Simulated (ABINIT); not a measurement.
# Si3NiP4 (I-42m): G0W0 with ABINIT, start to end, part 3 of 3

How does a plane-wave GW calculation on Si3NiP4 (I-42m) run from the first input to the gap?

ABINIT 10.8.3; LDA and many-body steps on it, plane waves. Known limits of the many-body steps: not at the basis limit; no spin polarisation; d states lean on the start.

So far. Step 4 (Empty states on the mesh, 4×4×4 mesh, 228 bands): On this mesh the gap is 0.300 eV. Step 5 (Screening, 4×4×4 mesh, 99 bands, screening to 98 eV): Local fields lower ε∞ by 6 %.

### 6. Self-energy, 4×4×4 mesh, 99 bands, screening to 98 eV

The self-energy is evaluated for the states that the input lists, and the levels follow from it, in one-shot runs by the linearised quasiparticle equation.

This step: G0W0 on LDA, plane waves, norm-conserving pseudopotentials.

Contents of run.abi:

```
acell 3*1.0 Angstrom
rprim 
  -2.579900000000 2.579900000000 5.175000000000
  2.579900000000 -2.579900000000 5.175000000000
  2.579900000000 2.579900000000 -5.175000000000
ntypat 3
znucl 14 28 15
natom 8
typat 1 1 1 2 3 3 3 3
xred 
  0.500000000000 0.500000000000 0.000000000000
  0.250000000000 0.750000000000 0.500000000000
  0.750000000000 0.250000000000 0.500000000000
  0.000000000000 0.000000000000 0.000000000000
  0.638600000000 0.124200000000 0.000000000000
  0.875800000000 0.875800000000 0.514400000000
  0.124200000000 0.638600000000 0.000000000000
  0.361400000000 0.361400000000 0.485600000000
pp_dirpath "pseudos"
pseudos "Si.upf, Ni.upf, P.upf"
ecut 45
ngkpt 4 4 4
nshiftk 1
shiftk 0 0 0
kptopt 1
chksymbreak 0
istwfk *1
occopt 1
irdwfk 1
optdriver 4
nband 99
gwcalctyp 0
ecutsigx 45
symsigma 1
nkptgw 2
kptgw 
  0.0000000000 0.0000000000 0.0000000000
  0.5000000000 0.5000000000 0.5000000000
bdgw 
  24 27
  23 28
ecuteps 3.6
irdscr 1
ppmodel 1
indata_prefix "in"
outdata_prefix "out"
tmpdata_prefix "tmp"
gwmem 00
```

Run with:

```
$ OMP_NUM_THREADS=1 mpirun -n 4 abinit run.abi > log
```

Numbers of over 12 decimals in the logs are rounded to 6 here.

Output:

```text
.Version 10.8.3 of ABINIT. v10.8.2 released Aug 2026.

 Symmetries : space group I-4 2 m (#121); Bravais tI (body-center tetrag.)
[... echo of the input left out ...]
== DATASET  1 ==================================================================
-   mpi_nproc: 4, omp_nthreads: 1 (-1 if OMP is not activated)

--- !DatasetInfo
iteration_state: {dtset: 1, }
dimensions: {natom: 8, nkpt: 13, mband: 99, nsppol: 1, nspinor: 1, nspden: 1, mpw: 13432, }
cutoff_energies: {ecut:  45.0, pawecutdg:  -1.0, }
electrons: {nelect:   5.00000000E+01, charge:   0.00000000E+00, occopt:   1.00000000E+00, tsmear:   1.00000000E-02, }

 SIGMA: Calculation of the GW corrections

 Based on a program developped by R.W. Godby, V. Olevano, G. Onida, and L. Reining.
 Incorporated in ABINIT by V. Olevano, G.-M. Rignanese, and M. Torrent.
.Using double precision arithmetic ; gwpc =  8

[... cell and pseudopotentials left out ...]
--------------------------------------------------------------------------------

 ==== K-mesh for the wavefunctions ====
 Number of points in the irreducible wedge :    13
[... list of points left out ...]
 Together with  8 symmetry operations and time-reversal symmetry
 yields    64 points in the full Brillouin Zone.

 ==== Q-mesh for screening function ====
 Number of points in the irreducible wedge :    13
[... list of points left out ...]
 Together with  8 symmetry operations and time-reversal symmetry
 yields    64 points in the full Brillouin Zone.

 vcoul_init : cutoff-mode = AUXILIARY_FUNCTION
 q-points for optical limit:   1
     1)      0.000010    0.000020    0.000030
 setmesh: FFT mesh size selected  =   180x  180x  180
          total number of points  =      5832000

 Number of electrons calculated from density =   50.0000; Expected =   50.0000
 average of density, n =  0.053777
 r_s =    1.6435
 omega_plasma =   22.3694 [eV]

 === KS Band Gaps ===
  >>>> For spin  1
   Minimum direct gap =   0.5017 [eV], located at k-point      :   0.0000  0.0000  0.0000
   Fundamental gap    =   0.3001 [eV], Top of valence bands at :   0.0000  0.0000  0.0000
                                       Bottom of conduction at :   0.5000  0.5000  0.5000
 SIGMA fundamental parameters:
 PLASMON POLE MODEL  1
 number of plane-waves for SigmaX                13385
 number of plane-waves for SigmaC and W            313
 number of plane-waves for wavefunctions         13385
 number of bands                                    99
 number of independent spin polarizations            1
 number of spinorial components                      1
 number of k-points in IBZ                          13
 number of q-points in IBZ                          13
 number of symmetry operations                       8
 number of k-points in BZ                           64
 number of q-points in BZ                           64
 number of frequencies for dSigma/dE                 9
 frequency step for dSigma/dE [eV]                0.25
 number of omega for Sigma on real axis              0
 max omega for Sigma on real axis  [eV]           0.00
 zcut for avoiding poles [eV]                     0.10

 EPSILON^-1 parameters (SCR file):
 dimension of the eps^-1 matrix on file            313
 dimension of the eps^-1 matrix used               313
 number of plane-waves for wavefunctions         13385
 number of bands                                    99
 number of q-points in IBZ                          13
 number of frequencies                               2
 number of real frequencies                          1
 number of imag frequencies                          1

 matrix elements of self-energy operator (all in [eV])

 Perturbative Calculation

--- !SelfEnergy_ee
iteration_state: {dtset: 1, }
kpoint     : [   0.000,    0.000,    0.000, ]
spin       : 1
KS_gap     :    0.502
QP_gap     :    0.748
Delta_QP_KS:    0.246
data: !SigmaeeData |
     Band     E0 <VxcDFT>   SigX SigC(E0)      Z dSigC/dE  Sig(E)    E-E0       E
       24   6.644 -18.206 -20.663   2.935   0.744  -0.345 -17.851   0.356   6.999
       25   6.644 -18.206 -20.663   2.935   0.744  -0.345 -17.851   0.356   6.999
       26   7.145 -17.476 -15.715  -0.959   0.750  -0.334 -16.874   0.602   7.747
       27   7.334 -13.684 -10.256  -2.568   0.770  -0.298 -13.022   0.662   7.996

--- !SelfEnergy_ee
iteration_state: {dtset: 1, }
kpoint     : [   0.500,    0.500,    0.500, ]
spin       : 1
KS_gap     :    1.233
QP_gap     :    1.278
Delta_QP_KS:    0.045
data: !SigmaeeData |
     Band     E0 <VxcDFT>   SigX SigC(E0)      Z dSigC/dE  Sig(E)    E-E0       E
       23   5.625 -16.236 -18.862   3.078   0.743  -0.347 -15.900   0.336   5.961
       24   5.625 -16.236 -18.862   3.078   0.743  -0.347 -15.900   0.336   5.961
       25   5.711 -22.760 -26.884   4.874   0.705  -0.419 -22.231   0.528   6.239
       26   6.944 -11.434  -7.691  -3.009   0.781  -0.281 -10.861   0.573   7.517
       27   7.037 -15.802 -13.232  -1.736   0.758  -0.320 -15.170   0.631   7.668
       28   7.037 -15.802 -13.232  -1.736   0.758  -0.320 -15.170   0.631   7.668

== END DATASET(S) ==============================================================
================================================================================

 -outvars: echo values of variables after computation  --------
           etotal      0.0000000000E+00
            nband          99
             nkpt          13
          spgroup         121
 [... the other variables as echoed above ...]

 Calculation completed.
```

Run time: 3.9 min. Hardware: 4 MPI ranks of Arm Neoverse V2, shared host; peak memory 10 GiB.

Numbers from this step:

| Property | Result |
| --- | --- |
| G0W0 gap on the points computed | 0.5180 eV |
| starting gap on the mesh | 0.3001 eV |
| k of the valence top | 0, 0, 0 |
| k of the conduction bottom | 0.5, 0.5, 0.5 |
| Z at the valence top | 0.744 |
| Z at the conduction bottom | 0.781 |
| least direct G0W0 gap on the computed points | 0.7480 eV |

The gap on the mesh goes from 0.30 eV to 0.52 eV, a correction of +0.22 eV.

Limits: finite bands, cutoff and mesh; no spin polarisation; d states lean on the start. v1 is the top filled band, c1 the lowest empty one. The levels before and after the correction (eV, zero at the valence-band top of each column):

```csv
,conduction bottom,valence top
Kohn-Sham,0.30,0.00
G0W0,0.52,0.00
```

```csv
,level,energy (eV)
Kohn-Sham,Γ v2-v1,0.000
Kohn-Sham,Γ c1,0.502
Kohn-Sham,Γ c2,0.690
Kohn-Sham,(0.5 0.5 0.5) v3-v2,-1.019
Kohn-Sham,(0.5 0.5 0.5) v1,-0.933
Kohn-Sham,(0.5 0.5 0.5) c1,0.300
Kohn-Sham,(0.5 0.5 0.5) c2-c3,0.393
G0W0,Γ v2-v1,0.000
G0W0,Γ c1,0.748
G0W0,Γ c2,0.997
G0W0,(0.5 0.5 0.5) v3-v2,-1.038
G0W0,(0.5 0.5 0.5) v1,-0.760
G0W0,(0.5 0.5 0.5) c1,0.518
G0W0,(0.5 0.5 0.5) c2-c3,0.669
```

### 7. Where the time went

Times are wall times on 4 MPI ranks of Arm Neoverse V2, shared host, good to a factor of about two.

```csv
step,time,share,memory (GiB)
ground state,3.5 min,7 %,0.76
bands along the symmetry lines,2.9 min,6 %,0.71
empty states on the mesh,10 min,20 %,1.1
screening,30 min,60 %,1.8
self-energy,3.9 min,8 %,10
```

### 8. Outcome

```yaml
lda_gap: 0.30 eV, indirect
g0w0_gap_on_the_mesh: 0.52 eV
gw_settings: 4×4×4 mesh, 99 bands, screening to 98 eV, Godby-Needs plasmon pole
known_limits: not at the basis limit; no spin polarisation; d states lean on the start
```

**Reading.** G0W0 moves the gap on the mesh from 0.30 eV to 0.52 eV (+0.22 eV), with Z of 0.74 and 0.78 at the edges. Local fields lower the RPA ε∞ on this mesh from 20.14 to 18.86. Only 2 of the mesh's irreducible points were corrected, so a valley elsewhere could overtake. The dearest step here is «screening». Bands and cutoff are finite, so the gap is not at the basis limit. The miss can reach some tenths of an eV and take either sign; the mesh is an error of its own. In the G0W0 run levels were corrected at 2 k points alone, so a gap called «on the mesh» is the least over those, and an edge elsewhere would be missed. The runs have no spin polarisation. For a closed low-spin shell that is the natural state; where a d or f shell is open it is a constraint, and the gap is then not the crystal's own. With d states at the gap, one-shot GW leans hard on its start.

[Paths, hosts, dates, memory and timing lines, banners, echoed tables and standing remarks are left out of the program output.]

[Logs are printed without paths, hosts, clocks, repeated set-up lines and the standing remarks that a program may print on its own settings, such as how far it seeks lower states.]

[Runs of the session that timed out or met a known fault of the program may be left out.]

[Hosts, paths, dates, database ids (printed as entryN), source tags and the programs' standing remarks are cut or masked in the printed files.]

[G0W0 gaps are taken among the corrected bands and points alone; a level outside them can change the order at an edge.]

[Where the unnamed code stands beside ABINIT at settings called matched, ABINIT's density can come from a denser mesh and the files from another edition; pairs whose starting gaps differed by over 0.03 eV were left out, so agreement reads better than it is.]
